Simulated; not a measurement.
## Collinear magnetic orders of CoO

Wanted: the moments of CoO and the energy of each order that was tried.

Calculated with an electronic-structure code; r²SCAN with U = 2.27 eV on Co d; plane-wave spin-polarised DFT, collinear, default PAW files, self-consistent single point.

This is a report of a sequence of runs, with most program output left out.

**1. The structure**

The structure is trigonal, space group R-3m (No. 166). Conventional cell: a = 3.011 Å, b = 3.011 Å, c = 7.320 Å, α = 90.00°, β = 90.00°, γ = 120.00°. Co has 6 O at 2.12 Å nearest. O has 6 Co at 2.12 Å nearest. Farther neighbours and most contacts between anions are not listed.

**2. Start 1: ferro +**

The first start has every moment pointing the same way.

Input file input.yaml:

```yaml
crystal:
  lattice:
    - [1.5054695445, 0.8691832468, 2.4399269062]
    - [-1.5054695445, 0.8691832468, 2.4399269062]
    - [0.0, -1.7383664936, 2.4399269062]
  atoms:
    - { symbol: Co, position: [0.0, 0.0, 0.0], spin: 3.0 }
    - { symbol: O, position: [0.5, 0.5, 0.5] }
magnetization:
  spin_polarized: true
kpoints:
  mp_grid: { grid: [12, 12, 12] }
hamiltonian:
  xc: r2scan
  hubbard: { sites: [{ species: Co, l: d, u_eff: 2.27 }] }
scf:
  occupations: { method: fermi_dirac, width: 0.1 }
checkpoint:
  write: ground.run
  compress: false
  write_wavefunctions: false
  write_every: 100000
```

Started as:

```
dft run input.yaml --threads 2 --pin off --max-ram 5120MiB --backend cpu --events-out ev --progress --plain --runs-dir out
```

Run time: 2 min. Hardware: 2 threads of Arm Neoverse V1, shared host; peak memory 1.3 GiB.

Site moment by atom:

| atom | site moment (μB) |
| --- | --- |
| Co1 | 2.64 |
| O2 | 0.22 |

The run ends ferromagnetic, with moments up to 2.64 μB.

**3. Order 2, typed as antiferro q=(0,0,1/2) +−**

Wavevectors q are in fractions of the reciprocal vectors of the first cell as typed.

Now an order with opposed moments, at the same cutoff and smearing.

The shells start from the occupation matrices of the lowest run so far, in the hope that the orders share one orbital state.

The cell is doubled to 4 atoms to hold this order.

Input file input.yaml:

```yaml
crystal:
  lattice:
    - [1.5054695445, 0.8691832468, 2.4399269062]
    - [-1.5054695445, 0.8691832468, 2.4399269062]
    - [0.0, -3.4767329872, 4.8798538124]
  atoms:
    - { symbol: Co, position: [0.0, 0.0, 0.0], spin: 3.0 }
    - { symbol: Co, position: [0.0, 0.0, 0.5], spin: -3.0 }
    - { symbol: O, position: [0.5, 0.5, 0.25] }
    - { symbol: O, position: [0.5, 0.5, 0.75] }
magnetization:
  spin_polarized: true
kpoints:
  mp_grid: { grid: [12, 12, 6] }
hamiltonian:
  xc: r2scan
  hubbard:
    occupation_matrices:
      a0_more:
        matrix:
          - [0.998, 0.0, 0.0, 0.0, 0.0]
          - [0.0, 0.9968, 0.0, 0.0, -0.0008]
          - [0.0, 0.0, 0.9968, -0.0008, 0.0]
          - [0.0, 0.0, -0.0008, 0.9975, 0.0]
          - [0.0, -0.0008, 0.0, 0.0, 0.9975]
      a0_less:
        matrix:
          - [0.0494, 0.0, 0.0, 0.0, 0.0]
          - [0.0, 0.5991, 0.0, 0.0, -0.4337]
          - [0.0, 0.0, 0.5991, -0.4337, 0.0]
          - [0.0, 0.0, -0.4337, 0.5091, 0.0]
          - [0.0, -0.4337, 0.0, 0.0, 0.5091]
    sites:
      - { site: 0, l: d, u_eff: 2.27, starting_ns: [{ spin: up, occupation_matrix: a0_more }, { spin: down, occupation_matrix: a0_less }] }
      - { site: 1, l: d, u_eff: 2.27, starting_ns: [{ spin: up, occupation_matrix: a0_less }, { spin: down, occupation_matrix: a0_more }] }
scf:
  occupations: { method: fermi_dirac, width: 0.1 }
  lower_state_search: "off"
checkpoint:
  write: ground.run
  compress: false
  write_wavefunctions: false
  write_every: 100000
```

Elapsed: 71 s, on 2 threads; peak memory 0.93 GiB; 2.4 min of CPU time.

Site moment by atom:

| atom | site moment (μB) |
| --- | --- |
| Co1 | 2.59 |
| Co2 | -2.59 |
| O3 | 0.00 |
| O4 | 0.00 |

The run ends antiferromagnetic, with moments up to 2.59 μB, 31.8 meV an atom below the first run in free energy.

**4. Start 3: antiferro q=(1/2,1/2,1/2) +−**

A self-consistent run from these starting moments shows which magnetic state they lead to.

To compare like with like, the orbital state of the lowest run so far is carried over.

The cell is doubled to 4 atoms to hold this order.

This run holds the same structure in another cell (a 2.996 → 5.992 Å, b 2.996 → 5.180 Å, c 5.992 → 5.180 Å, α 60.3 → 33.8°, β 60.3 → 30.2°, γ 60.3 → 30.2°).

Input file input.yaml:

```yaml
crystal:
  lattice:
    - [3.010939089, 1.7383664936, 4.8798538124]
    - [0.0, 1.7383664936, 4.8798538124]
    - [1.5054695445, -0.8691832468, 4.8798538124]
  atoms:
    - { symbol: Co, position: [0.0, 0.0, 0.0], spin: 3.0 }
    - { symbol: Co, position: [0.5, 0.0, 0.0], spin: -3.0 }
    - { symbol: O, position: [0.75, 0.5, 0.5] }
    - { symbol: O, position: [0.25, 0.5, 0.5] }
magnetization:
  spin_polarized: true
kpoints:
  mp_grid: { grid: [6, 12, 12] }
hamiltonian:
  xc: r2scan
  hubbard:
    occupation_matrices:
      a0_more:
        matrix:
          - [0.998, 0.0, 0.0001, 0.0001, 0.0]
          - [0.0, 0.9942, 0.0, 0.0, -0.002]
          - [0.0001, 0.0, 0.9946, -0.0021, 0.0]
          - [0.0001, 0.0, -0.0021, 0.9961, 0.0]
          - [0.0, -0.002, 0.0, 0.0, 0.9966]
      a0_less:
        matrix:
          - [0.0461, 0.0, -0.014, 0.0136, 0.0]
          - [0.0, 0.6046, 0.0, 0.0, -0.4283]
          - [-0.014, 0.0, 0.6001, -0.4289, 0.0]
          - [0.0136, 0.0, -0.4289, 0.5233, 0.0]
          - [0.0, -0.4283, 0.0, 0.0, 0.5211]
    sites:
      - { site: 0, l: d, u_eff: 2.27, starting_ns: [{ spin: up, occupation_matrix: a0_more }, { spin: down, occupation_matrix: a0_less }] }
      - { site: 1, l: d, u_eff: 2.27, starting_ns: [{ spin: up, occupation_matrix: a0_less }, { spin: down, occupation_matrix: a0_more }] }
scf:
  occupations: { method: fermi_dirac, width: 0.1 }
  lower_state_search: "off"
checkpoint:
  write: ground.run
  compress: false
  write_wavefunctions: false
  write_every: 100000
```

It took 38 s on 2 threads; peak memory 0.85 GiB; 73 s of CPU time.

Site moment by atom:

| atom | site moment (μB) |
| --- | --- |
| Co1 | 2.58 |
| Co2 | -2.58 |
| O3 | 0.00 |
| O4 | 0.00 |

The run ends antiferromagnetic, with moments up to 2.58 μB, 36.8 meV an atom below the first run in free energy.

**5. Run 4 (antiferro q=(0,1/2,1/2) +−)**

The shells start from the occupation matrices of the lowest run so far, in the hope that the orders share one orbital state.

The cell is doubled to 4 atoms to hold this order.

This run holds the same structure in another cell (a 5.992 → 2.996 Å, b 5.180 → 5.992 Å, α 33.8 → 30.2°, β 30.2 → 55.1°, γ 30.2 → 60.3°).

Input file input.yaml:

```yaml
crystal:
  lattice:
    - [1.5054695445, 0.8691832468, 2.4399269062]
    - [-3.010939089, 1.7383664936, 4.8798538124]
    - [-1.5054695445, -0.8691832468, 4.8798538124]
  atoms:
    - { symbol: Co, position: [0.0, 0.0, 0.0], spin: 3.0 }
    - { symbol: Co, position: [0.0, 0.5, 0.0], spin: -3.0 }
    - { symbol: O, position: [0.5, 0.0, 0.5] }
    - { symbol: O, position: [0.5, 0.5, 0.5] }
magnetization:
  spin_polarized: true
kpoints:
  mp_grid: { grid: [12, 6, 12] }
hamiltonian:
  xc: r2scan
  hubbard:
    occupation_matrices:
      a0_more:
        matrix:
          - [0.998, 0.0, 0.0, 0.0, 0.0]
          - [0.0, 0.9949, 0.0, 0.0, -0.0022]
          - [0.0, 0.0, 0.9949, -0.0022, 0.0]
          - [0.0, 0.0, -0.0022, 0.9959, 0.0]
          - [0.0, -0.0022, 0.0, 0.0, 0.9959]
      a0_less:
        matrix:
          - [0.0488, 0.0, -0.0006, 0.0006, 0.0]
          - [0.0, 0.6052, 0.0, 0.0, -0.4285]
          - [-0.0006, 0.0, 0.6045, -0.4285, 0.0]
          - [0.0006, 0.0, -0.4285, 0.5202, 0.0]
          - [0.0, -0.4285, 0.0, 0.0, 0.5194]
    sites:
      - { site: 0, l: d, u_eff: 2.27, starting_ns: [{ spin: up, occupation_matrix: a0_more }, { spin: down, occupation_matrix: a0_less }] }
      - { site: 1, l: d, u_eff: 2.27, starting_ns: [{ spin: up, occupation_matrix: a0_less }, { spin: down, occupation_matrix: a0_more }] }
scf:
  occupations: { method: fermi_dirac, width: 0.1 }
  lower_state_search: "off"
checkpoint:
  write: ground.run
  compress: false
  write_wavefunctions: false
  write_every: 100000
```

Wall time 66 s (2 threads); peak memory 1.2 GiB; 2.1 min of CPU time.

The run ends antiferromagnetic, with moments up to 2.63 μB, 12.2 meV an atom above the first run in free energy.

**6. Order 5, typed as antiferro q=(0,0,1/2) +−**

The same order again, its shells started from the orbital state of the lowest run.

input.yaml, the sections that differ from step 5:

```yaml
crystal:
  lattice:
    - [1.5054695445, 0.8691832468, 2.4399269062]
    - [-1.5054695445, 0.8691832468, 2.4399269062]
    - [0.0, -3.4767329872, 4.8798538124]
  atoms:
    - { symbol: Co, position: [0.0, 0.0, 0.0], spin: 3.0 }
    - { symbol: Co, position: [0.0, 0.0, 0.5], spin: -3.0 }
    - { symbol: O, position: [0.5, 0.5, 0.25] }
    - { symbol: O, position: [0.5, 0.5, 0.75] }
kpoints:
  mp_grid: { grid: [12, 12, 6] }
# magnetization, hamiltonian, scf, checkpoint: as in step 5
```

Wall time 72 s (2 threads); peak memory 0.93 GiB.

The run ends antiferromagnetic, with moments up to 2.59 μB, 31.8 meV an atom below the first run in free energy.

It ends on the same state as the earlier run of this order.

**7. Order 6, typed as ferro +**

The same order again, its shells started from the orbital state of the lowest run.

Changes to input.yaml since step 6:

```diff
@@ -4,8 +4,6 @@
     - [-1.5054695445, 0.8691832468, 2.4399269062]
-    - [0.0, -3.4767329872, 4.8798538124]
+    - [0.0, -1.7383664936, 2.4399269062]
   atoms:
     - { symbol: Co, position: [0.0, 0.0, 0.0], spin: 3.0 }
-    - { symbol: Co, position: [0.0, 0.0, 0.5], spin: -3.0 }
-    - { symbol: O, position: [0.5, 0.5, 0.25] }
-    - { symbol: O, position: [0.5, 0.5, 0.75] }
+    - { symbol: O, position: [0.5, 0.5, 0.5] }
 magnetization:
@@ -13,3 +11,3 @@
 kpoints:
-  mp_grid: { grid: [12, 12, 6] }
+  mp_grid: { grid: [12, 12, 12] }
 hamiltonian:
@@ -34,3 +32,2 @@
       - { site: 0, l: d, u_eff: 2.27, starting_ns: [{ spin: up, occupation_matrix: a0_more }, { spin: down, occupation_matrix: a0_less }] }
-      - { site: 1, l: d, u_eff: 2.27, starting_ns: [{ spin: up, occupation_matrix: a0_less }, { spin: down, occupation_matrix: a0_more }] }
 scf:
```

The job ended after 32 s (2 threads; peak memory 0.64 GiB).

The run ends ferromagnetic, with moments up to 2.64 μB.

It ends on the same state as the earlier run of this order.

**8. The states side by side**

Lowest of the starts tried; no proof of the ground state. Ranking, by row:

| typed order | final state | order kept | energy over the lowest (meV an atom) | energy (meV a magnetic atom) | largest moment (μB) | net moment (μB a cell) | atoms |
| --- | --- | --- | --- | --- | --- | --- | --- |
| antiferro q=(1/2,1/2,1/2) +- | antiferromagnetic | yes | 0 | 0 | 2.584 | 0 | 4 |
| antiferro q=(0,0,1/2) +- | antiferromagnetic | yes | 4.999 | 9.998 | 2.587 | 0 | 4 |
| ferro + | ferromagnetic | yes | 36.81 | 73.62 | 2.637 | 3 | 2 |
| antiferro q=(0,1/2,1/2) +- | antiferromagnetic | yes | 49.05 | 98.09 | 2.634 | 0 | 4 |

**9. Results**

```
lowest state found                : antiferromagnetic (typed antiferro q=(1/2,1/2,1/2) +−)
largest site moment in that state : 2.58 μB
net moment a cell in that state   : 0 μB
next state                        : antiferromagnetic, 10.00 meV a magnetic atom higher
```

In words: Of the runs that finished, the antiferromagnetic state from the start «antiferro q=(1/2,1/2,1/2) +−» lies lowest, with moments up to 2.58 μB, 10.0 meV a magnetic atom below the next, another antiferromagnetic state. The moments on Co change by no more than 3 % between the orders, so they keep their size.

Caveats: Only 4 distinct collinear end states were compared; further patterns, canted and longer-period orders are not in the ranking. The cell is a computed entry of a database, at its computed volume; whether it is the phase that this substance takes at low temperature was not checked, so the results belong to this structure alone. The program's own search for lower states was off in the run that this rests on.

[Logs and program files are shortened in this print: banners, set-up blocks, solver, clock and traceback lines can be left out without a mark of their own.]

[Logs are printed without paths, hosts, clocks, repeated set-up lines and the standing remarks that a program may print on its own settings, such as how far it seeks lower states.]

[Hosts, paths, dates, database ids (printed as entryN), source tags and the programs' standing remarks are cut or masked in the printed files.]

[Where a cell is said to come from a database of computed structures, the database is the Materials Project.]
